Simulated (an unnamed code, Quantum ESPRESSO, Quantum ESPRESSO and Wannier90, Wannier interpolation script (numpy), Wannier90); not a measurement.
# CaCd: intrinsic spin Hall effect

Aim: the intrinsic spin Hall conductivity of CaCd and its change with filling.

Main program and level: Quantum ESPRESSO and Wannier90; PBE, plane waves, spinors with spin–orbit coupling; Wannier interpolation.

### Step 1. The starting structure

The structure is cubic, space group Pm-3m (No. 221). Conventional cell: a = 3.809 Å, b = 3.809 Å, c = 3.809 Å, α = 90.00°, β = 90.00°, γ = 90.00°. Nearest to Ca lie 8 Cd at 3.30 Å. Nearest to Cd lie 8 Ca at 3.30 Å. Farther neighbours are not listed.

The cell is taken from the Materials Project. The cell comes from a database of computed structures and need not be a phase that has been made.

### Step 2. SCF on spinors

Without spin–orbit coupling the spin Hall conductivity of a non-magnetic crystal vanishes, so the run uses two-component states. It also sets the energy scale for the windows of the Wannier step.

Contents of scf.in:

```
&control
  calculation = 'scf', prefix = 'w', outdir = './tmp', pseudo_dir = './pseudo'
/
&system
  ibrav = 0, nat = 2, ntyp = 2
  ecutwfc = 87
  occupations = 'smearing', smearing = 'fd', degauss = 0.003675
  nbnd = 55
  noncolin = .true., lspinorb = .true.
/
&electrons
  conv_thr = 1e-09, mixing_beta = 0.4, mixing_mode = 'plain', electron_maxstep = 100
/
CELL_PARAMETERS angstrom
 3.80926031 0.00000000 0.00000000
 0.00000000 3.80926031 0.00000000
 0.00000000 0.00000000 3.80926031
ATOMIC_SPECIES
 Ca 1.0 Ca.upf
 Cd 1.0 Cd.upf
ATOMIC_POSITIONS crystal
 Ca 0.00000000 0.00000000 0.00000000
 Cd 0.50000000 0.50000000 0.50000000
K_POINTS automatic
 6 6 6 0 0 0
```

Launch:

```
> OMP_NUM_THREADS=1 mpirun -n 2 pw.x -nk 2 -in scf.in > scf.out
```

What it wrote:

```text
[excerpt: banner, timings and solver notes left out]
Program PWSCF v.7.5 starts
     bravais-lattice index     =            0
     lattice parameter (alat)  =       7.1985  a.u.
     unit-cell volume          =     373.0084 (a.u.)^3
     number of atoms/cell      =            2
     number of atomic types    =            2
     number of electrons       =        30.00
     number of Kohn-Sham states=           55
     kinetic-energy cutoff     =      87.0000  Ry
     charge density cutoff     =     348.0000  Ry
     scf convergence threshold =      1.0E-09
     mixing beta               =       0.4000
     number of iterations used =            8  plain     mixing
     Exchange-correlation= PBE
                           (   1   4   3   4   0   0   0)
     Non magnetic calculation with spin-orbit
     celldm(1)=   7.198459  celldm(2)=   0.000000  celldm(3)=   0.000000
     celldm(4)=   0.000000  celldm(5)=   0.000000  celldm(6)=   0.000000
     crystal axes: (cart. coord. in units of alat)
               a(1) = (   1.000000   0.000000   0.000000 )
               a(2) = (   0.000000   1.000000   0.000000 )
               a(3) = (   0.000000   0.000000   1.000000 )
     reciprocal axes: (cart. coord. in units 2 pi/alat)
               b(1) = (  1.000000  0.000000  0.000000 )
               b(2) = (  0.000000  1.000000  0.000000 )
               b(3) = (  0.000000  0.000000  1.000000 )
     PseudoPot. # 1 for Ca read from file:
     ./pseudo/Ca.upf
     Pseudo is Norm-conserving + core correction, Zval = 10.0
     Generated using ONCVPSP code by D. R. Hamann
     PseudoPot. # 2 for Cd read from file:
     ./pseudo/Cd.upf
     Pseudo is Norm-conserving + core correction, Zval = 20.0
     Generated using ONCVPSP code by D. R. Hamann
     atomic species   valence    mass     pseudopotential
     Ca               10.00     1.00000     Ca( 1.00)
     Cd               20.00     1.00000     Cd( 1.00)
     48 Sym. Ops., with inversion, found
   Cartesian axes
     site n.     atom                  positions (alat units)
         1        Ca     tau(   1) = (   0.0000000   0.0000000   0.0000000  )
         2        Cd     tau(   2) = (   0.5000000   0.5000000   0.5000000  )
     number of k points=    20  Fermi-Dirac smearing, width (Ry)=  0.0037
                       cart. coord. in units 2pi/alat
        k(    1) = (   0.0000000   0.0000000   0.0000000), wk =   0.0046296
        k(    2) = (   0.0000000   0.0000000   0.1666667), wk =   0.0277778
[... cut ...]
   -31.7432 -31.7432 -13.0497 -13.0497 -12.6832 -12.6832 -12.6645 -12.6645
     0.6674   0.6674   0.6791   0.6791   1.2665   1.2665   1.4195   1.4195
     1.4619   1.4619   7.1996   7.1996   8.8730   8.8730   9.6282   9.6282
    11.9797  11.9797  12.5580  12.5580  12.6554  12.6554  13.5106  13.5106
    14.7354  14.7354  16.2342  16.2342  16.8643  16.8643  17.0012  17.0012
    18.2534  18.2534  19.7437  19.7437  25.6521  25.6521  26.2830
          k = 0.3333-0.5000-0.5000 (  5092 PWs)   bands (ev):
   -93.0461 -93.0461 -58.1353 -58.1353 -52.3062 -52.3062 -52.3060 -52.3060
   -31.7416 -31.7416 -13.0558 -13.0558 -12.6900 -12.6900 -12.6708 -12.6708
     0.6715   0.6715   0.6744   0.6744   1.2544   1.2544   1.4401   1.4401
     1.4899   1.4899   7.8469   7.8469   9.0041   9.0041   9.1340   9.1340
    11.4110  11.4110  12.4782  12.4782  13.5673  13.5673  13.5681  13.5681
    14.5873  14.5873  15.2564  15.2564  17.0358  17.0358  17.5789  17.5789
    17.6555  17.6555  18.2265  18.2265  27.2987  27.3055  27.3099
          k =-0.5000-0.5000-0.5000 (  5040 PWs)   bands (ev):
   -93.0458 -93.0458 -58.1352 -58.1352 -52.3059 -52.3059 -52.3059 -52.3059
   -31.7399 -31.7399 -13.0617 -13.0617 -12.6873 -12.6873 -12.6873 -12.6873
     0.6759   0.6759   0.6759   0.6759   1.2464   1.2464   1.4920   1.4920
     1.4920   1.4920   8.8943   8.8943   9.0886   9.0886   9.0886   9.0886
     9.6293   9.6293  13.8468  13.8468  13.8590  13.8590  13.8590  13.8590
    14.6042  14.6042  14.6042  14.6042  16.9165  16.9165  16.9716  16.9716
    17.0683  17.0683  17.0683  17.0683  30.1761  30.1764  30.4700
     the Fermi energy is     9.5813 ev
!    total energy              =    -428.08016466 Ry
     estimated scf accuracy    <          1.8E-10 Ry
     smearing contrib. (-TS)   =      -0.00161331 Ry
     internal energy E=F+TS    =    -428.07855135 Ry
     The total energy is F=E-TS. E is the sum of the following terms:
     one-electron contribution =    -257.71991961 Ry
     hartree contribution      =     134.37726855 Ry
     xc contribution           =     -63.09762818 Ry
     ewald contribution        =    -241.63827211 Ry
     convergence has been achieved in  10 iterations
     XML data file, charge density, pseudopotentials, collected wavefunctions
     Called by init_run:
     Called by electrons:
     Called by c_bands:
     Called by *egterg:
     Called by h_psi:
                                        0.00s GPU  (     482 calls)
     General routines
     Parallel routines
=------------------------------------------------------------------------------=
   JOB DONE.
=------------------------------------------------------------------------------=
=------------------------------------------------------------------------------=
   JOB DONE.
=------------------------------------------------------------------------------=
```

It took 90 s on 2 MPI ranks of Arm Neoverse V2, shared host.

Read from the output:

```yaml
fermi_energy: 9.581 eV
```

The run, held to time reversal, converged; its Fermi energy lies at 9.58 eV on this program's zero.

### Step 3. States along a path

A path that lies mostly off the mesh serves as the test of the interpolation.

Contents of bands.in:

```
&control
  calculation = 'bands', prefix = 'w', outdir = './tmp', pseudo_dir = './pseudo', verbosity = 'low'
/
&system
  ibrav = 0, nat = 2, ntyp = 2
  ecutwfc = 87
  occupations = 'smearing', smearing = 'fd', degauss = 0.003675
  nbnd = 55
  noncolin = .true., lspinorb = .true.
/
&electrons
  conv_thr = 1e-09, mixing_beta = 0.4, mixing_mode = 'plain', electron_maxstep = 100, diago_full_acc = .true.
/
CELL_PARAMETERS angstrom
 3.80926031 0.00000000 0.00000000
 0.00000000 3.80926031 0.00000000
 0.00000000 0.00000000 3.80926031
ATOMIC_SPECIES
 Ca 1.0 Ca.upf
 Cd 1.0 Cd.upf
ATOMIC_POSITIONS crystal
 Ca 0.00000000 0.00000000 0.00000000
 Cd 0.50000000 0.50000000 0.50000000
K_POINTS crystal_b
6
 0.00000000 0.00000000 0.00000000 10
 0.00000000 0.50000000 0.00000000 10
 0.50000000 0.50000000 0.00000000 10
 0.00000000 0.00000000 0.00000000 10
 0.50000000 0.50000000 0.50000000 10
 0.00000000 0.50000000 0.00000000 10
```

Launch:

```
> OMP_NUM_THREADS=1 mpirun -n 2 pw.x -nk 2 -in bands.in > bands.out
```

What it wrote:

```text
[excerpt: banner, timings and solver notes left out]
[banner, memory and clock lines left out]
     bravais-lattice index     =            0
     lattice parameter (alat)  =       7.1985  a.u.
     unit-cell volume          =     373.0084 (a.u.)^3
     number of atoms/cell      =            2
     number of atomic types    =            2
     number of electrons       =        30.00
     number of Kohn-Sham states=           55
     kinetic-energy cutoff     =      87.0000  Ry
     charge density cutoff     =     348.0000  Ry
     Exchange-correlation= PBE
[...]
-93.0464 -93.0464 -58.1352 -58.1352 -52.3060 -52.3060 -52.3053 -52.3053
   -31.7532 -31.7532 -13.0213 -13.0213 -12.6667 -12.6667 -12.5951 -12.5951
     0.6466   0.6466   0.6969   0.6969   1.2998   1.2998   1.3843   1.3843
     1.3959   1.3959   5.7032   5.7032   6.9296   6.9296  11.3716  11.3716
    11.8717  11.8717  11.9586  11.9586  13.8468  13.8468  14.5290  14.5290
    17.9012  17.9012  18.2385  18.2385  18.5268  18.5268  18.8637  18.8637
    19.1171  19.1171  19.1901  19.1901  20.2916  20.2916  22.6695
     XML data file, pseudopotentials, collected wavefunctions
                                        0.00s GPU  (    1318 calls)
                                        0.00s GPU  (    1318 calls)
```

It took 3.8 min on 2 MPI ranks; 7.6 min of CPU time.

### Step 4. Non-self-consistent run

This interface needs every point of a uniform mesh, without symmetry, and many empty states for the outer window.

Contents of nscf.in:

```
&control
  calculation = 'nscf', prefix = 'w', outdir = './tmp', pseudo_dir = './pseudo', verbosity = 'low'
/
&system
  ibrav = 0, nat = 2, ntyp = 2
  ecutwfc = 87
  occupations = 'smearing', smearing = 'fd', degauss = 0.003675
  nbnd = 90
  noncolin = .true., lspinorb = .true.
  nosym = .true., noinv = .true.
/
&electrons
  conv_thr = 1e-09, mixing_beta = 0.4, mixing_mode = 'plain', electron_maxstep = 100, diago_full_acc = .true.
/
CELL_PARAMETERS angstrom
 3.80926031 0.00000000 0.00000000
 0.00000000 3.80926031 0.00000000
 0.00000000 0.00000000 3.80926031
ATOMIC_SPECIES
 Ca 1.0 Ca.upf
 Cd 1.0 Cd.upf
ATOMIC_POSITIONS crystal
 Ca 0.00000000 0.00000000 0.00000000
 Cd 0.50000000 0.50000000 0.50000000
K_POINTS crystal
64
 0.0000000000 0.0000000000 0.0000000000 0.01562500
 0.0000000000 0.0000000000 0.2500000000 0.01562500
 0.0000000000 0.0000000000 0.5000000000 0.01562500
 ... (the rest of the uniform mesh)
```

Launch:

```
> OMP_NUM_THREADS=1 mpirun -n 2 pw.x -nk 2 -in nscf.in > nscf.out
```

What it wrote:

```text
[excerpt: banner, timings and solver notes left out]
[banner, memory and clock lines left out]
     bravais-lattice index     =            0
     lattice parameter (alat)  =       7.1985  a.u.
     unit-cell volume          =     373.0084 (a.u.)^3
     number of atoms/cell      =            2
     number of atomic types    =            2
     number of electrons       =        30.00
     number of Kohn-Sham states=           90
     kinetic-energy cutoff     =      87.0000  Ry
     charge density cutoff     =     348.0000  Ry
[...]
24.9114  24.9114  26.4966  26.4966  27.9540  27.9540  28.0176  28.0176
    28.6247  28.6247  28.7017  28.7017  29.7569  29.7569  32.2014  32.2014
    33.8274  33.8274  33.8583  33.8583  36.3535  36.3535  36.4097  36.4097
    38.1988  38.1988  38.3653  38.3653  38.4953  38.4953  39.0886  39.0886
    39.0917  39.0917
     the Fermi energy is     9.9120 ev
     (compare with:     9.5813 eV, computed in scf)
     XML data file, pseudopotentials, collected wavefunctions
                                        0.00s GPU  (    1613 calls)
                                        0.00s GPU  (    1613 calls)
```

Wall time 8.9 min (2 MPI ranks); 18 min of CPU time.

### Step 5. Overlaps, projections and spin matrices

Overlaps between neighbouring points give spreads and the position operator; the spin matrices serve the spin current.

Contents of pw2wan.in:

```
&inputpp
  outdir = './tmp', prefix = 'w', seedname = 'w'
  write_mmn = .true., write_amn = .true., write_spn = .true., spn_formatted = .true.
/
```

Launch:

```
> OMP_NUM_THREADS=1 mpirun -n 2 pw2wannier90.x -in pw2wan.in > pw2wannier90.out
```

What it wrote:

```text
[excerpt: banner, timings and solver notes left out]
[banner, memory and clock lines left out]
     Reading nscf_save data
     ./tmp/w.save/
     IMPORTANT: XC functional enforced from input :
     Exchange-correlation= PBE
                           (   1   4   3   4   0   0   0)
     Any further DFT definition will be discarded
     Please, verify this is what you really want
     Reading collected, re-writing distributed wavefunctions
      Spin CASE ( non-collinear )
  Wannier mode is: standalone
  -----------------
  *** Reading nnkp
  -----------------
[...]
0.000000    0.000000    0.000000  1  1  1    1.000000
[... cut ...]
  *** Compute  A projections
  Number of local k points =       64
  AMN calculated
  ---------------
  *** Compute  M
  ---------------
  Number of local k points =       64
  MMN calculated
  ------------------
  *** Compute  Spin
  ------------------
  Number of local k points =       64
  SPIN calculated
  *** Orbital terms are not computed
  *** SHC terms are not computed
  ----------------
  *** Write bands
  ----------------
  *** Plot info is not printed
  *** Parity info is not printed
  ------------
  *** Stop pp
  ------------
     Internal routines:
     Internal routines:
```

It took 73 s on 2 MPI ranks; 2.4 min of CPU time.

### Step 6. Subspace and localisation

Wannier90 first disentangles the subspace, then fixes the gauge.

Contents of w.win:

```
num_wann = 36
num_bands = 74
exclude_bands = 1-16
dis_win_max = 37.52
dis_froz_max = 12.58
dis_num_iter = 200
dis_conv_tol = 1e-7
dis_mix_ratio = 0.8
num_iter = 200
conv_tol = 1e-6
conv_window = 4
num_print_cycles = 50
guiding_centres = true
spinors = true
spn_formatted = true
write_u_matrices = true
begin projections
f=0.000000,0.000000,0.000000:s;p;d
f=0.500000,0.500000,0.500000:s;p;d
end projections
begin unit_cell_cart
ang
 3.80926031 0.00000000 0.00000000
 0.00000000 3.80926031 0.00000000
 0.00000000 0.00000000 3.80926031
end unit_cell_cart
begin atoms_frac
Ca 0.00000000 0.00000000 0.00000000
Cd 0.50000000 0.50000000 0.50000000
end atoms_frac
mp_grid = 4 4 4
begin kpoints
 0.0000000000 0.0000000000 0.0000000000
 0.0000000000 0.0000000000 0.2500000000
 0.0000000000 0.0000000000 0.5000000000
 ... (the rest of the uniform mesh)
end kpoints
```

Launch:

```
> OMP_NUM_THREADS=1 mpirun -n 2 wannier90.x w > wannier90.out
```

What it wrote:

```text
[excerpt: banners, tables of k-points and intermediate centres left out]
                                    SYSTEM
                                    ------
                              Lattice Vectors (Ang)
                    a_1     3.809260   0.000000   0.000000
                    a_2     0.000000   3.809260   0.000000
                    a_3     0.000000   0.000000   3.809260
                   Unit Cell Volume:      55.27414  (Ang^3)
                        Reciprocal-Space Vectors (Ang^-1)
                    b_1     1.649450   0.000000   0.000000
                    b_2     0.000000   1.649450   0.000000
                    b_3     0.000000   0.000000   1.649450
 *----------------------------------------------------------------------------*
 |   Site       Fractional Coordinate          Cartesian Coordinate (Ang)     |
 +----------------------------------------------------------------------------+
 | ca   1   0.00000   0.00000   0.00000   |    0.00000   0.00000   0.00000    |
 | cd   1   0.50000   0.50000   0.50000   |    1.90463   1.90463   1.90463    |
 *----------------------------------------------------------------------------*
                                ------------
                                K-POINT GRID
                                ------------
             Grid size =  4 x  4 x  4      Total points =   64
 *---------------------------------- MAIN ------------------------------------*
 |  Number of Wannier Functions               :                36             |
 |  Number of Objective Wannier Functions     :                36             |
 |  Number of input Bloch states              :                74             |
[... cut ...]
  WF centre and spread    4  (  0.000210,  0.000042,  0.961117 )     1.52677373
  WF centre and spread    5  (  0.961089,  0.000400, -0.000258 )     1.52620271
  WF centre and spread    6  ( -0.961175,  0.000700, -0.000070 )     1.52733716
  WF centre and spread    7  ( -0.000380,  0.960887, -0.000254 )     1.52684861
  WF centre and spread    8  (  0.000862,  0.961057, -0.000003 )     1.52650740
  WF centre and spread    9  (  0.000162,  0.000233,  0.961090 )     1.52461666
  WF centre and spread   10  (  0.000004,  0.000062, -0.960680 )     1.52541808
  WF centre and spread   11  (  0.000017,  0.000011, -0.000050 )     1.35231780
  WF centre and spread   12  ( -0.000089, -0.000017,  0.000107 )     1.35229427
  WF centre and spread   13  (  0.000003,  0.000051, -0.000040 )     1.35224391
  WF centre and spread   14  (  0.000060, -0.000041, -0.000093 )     1.35213165
  WF centre and spread   15  (  0.000323, -0.961106,  0.000148 )     1.52496953
  WF centre and spread   16  ( -0.000780, -0.960976, -0.000001 )     1.52532002
  WF centre and spread   17  (  0.000008,  0.000083, -0.000005 )     1.35234968
  WF centre and spread   18  (  0.000035,  0.000271, -0.000049 )     1.35221487
  WF centre and spread   19  (  2.588782,  1.945166,  1.889409 )     1.17909461
  WF centre and spread   20  (  2.370862,  1.847419,  1.362277 )     1.35658997
  WF centre and spread   21  (  1.916494,  1.914818,  2.596983 )     1.18530563
  WF centre and spread   22  (  2.061960,  1.877760,  2.629556 )     1.30609727
  WF centre and spread   23  (  1.214068,  1.905882,  1.909617 )     1.18286786
  WF centre and spread   24  (  1.168867,  1.894254,  1.816476 )     1.29269500
  WF centre and spread   25  (  1.926223,  1.204754,  1.906299 )     1.19633146
  WF centre and spread   26  (  1.927058,  2.617077,  1.878020 )     1.21435473
  WF centre and spread   27  (  1.895408,  1.901747,  1.219898 )     1.17686254
  WF centre and spread   28  (  2.073819,  1.888406,  1.795827 )     0.85520460
  WF centre and spread   29  (  1.903741,  1.904574,  1.910027 )     0.54351967
  WF centre and spread   30  (  1.825007,  1.902098,  1.957163 )     0.65673796
  WF centre and spread   31  (  1.904626,  1.901621,  1.907312 )     0.54333964
  WF centre and spread   32  (  1.904864,  1.928031,  1.915460 )     0.55039467
  WF centre and spread   33  (  1.887964,  2.577103,  1.898238 )     1.16501021
  WF centre and spread   34  (  1.880822,  1.252443,  1.895729 )     1.14743458
  WF centre and spread   35  (  1.903901,  1.884341,  1.904367 )     0.54751948
  WF centre and spread   36  (  1.911303,  1.937479,  1.904449 )     0.55495631
  Sum of centres and spreads ( 34.265609, 34.285130, 34.297179 )    44.08085173
         Spreads (Ang^2)       Omega I      =    35.129435390
        ================       Omega D      =     0.003738502
                               Omega OD     =     8.947677841
    Final Spread (Ang^2)       Omega Total  =    44.080851732
 Writing checkpoint file w.chk... done
 *---------------------------------------------------------------------------*
 |                               PLOTTING                                    |
 *---------------------------------------------------------------------------*
 *===========================================================================*
 *===========================================================================*
 All done: wannier90 exiting
```

Hardware: 2 MPI ranks.

Numbers from this step:

| Quantity | Value |
| --- | --- |
| gauge-invariant spread | 35.13 Å² |
| diagonal spread | 0.003739 Å² |
| off-diagonal spread | 8.948 Å² |
| total spread | 44.08 Å² |

(Part 1 of 3 ends here.)

[Logs and program files are shortened in this print: banners, set-up blocks, solver, clock and traceback lines can be left out without a mark of their own.]

[Logs are printed without paths, hosts, clocks, repeated set-up lines and the standing remarks that a program may print on its own settings, such as how far it seeks lower states.]

[Hosts, paths, dates, database ids (printed as entryN), source tags and the programs' standing remarks are cut or masked in the printed files.]

[Where a cell is said to come from a database of computed structures, the database is the Materials Project.]

[Lattice constants of own cells that a recipe calls measured were typed without a cited source.]
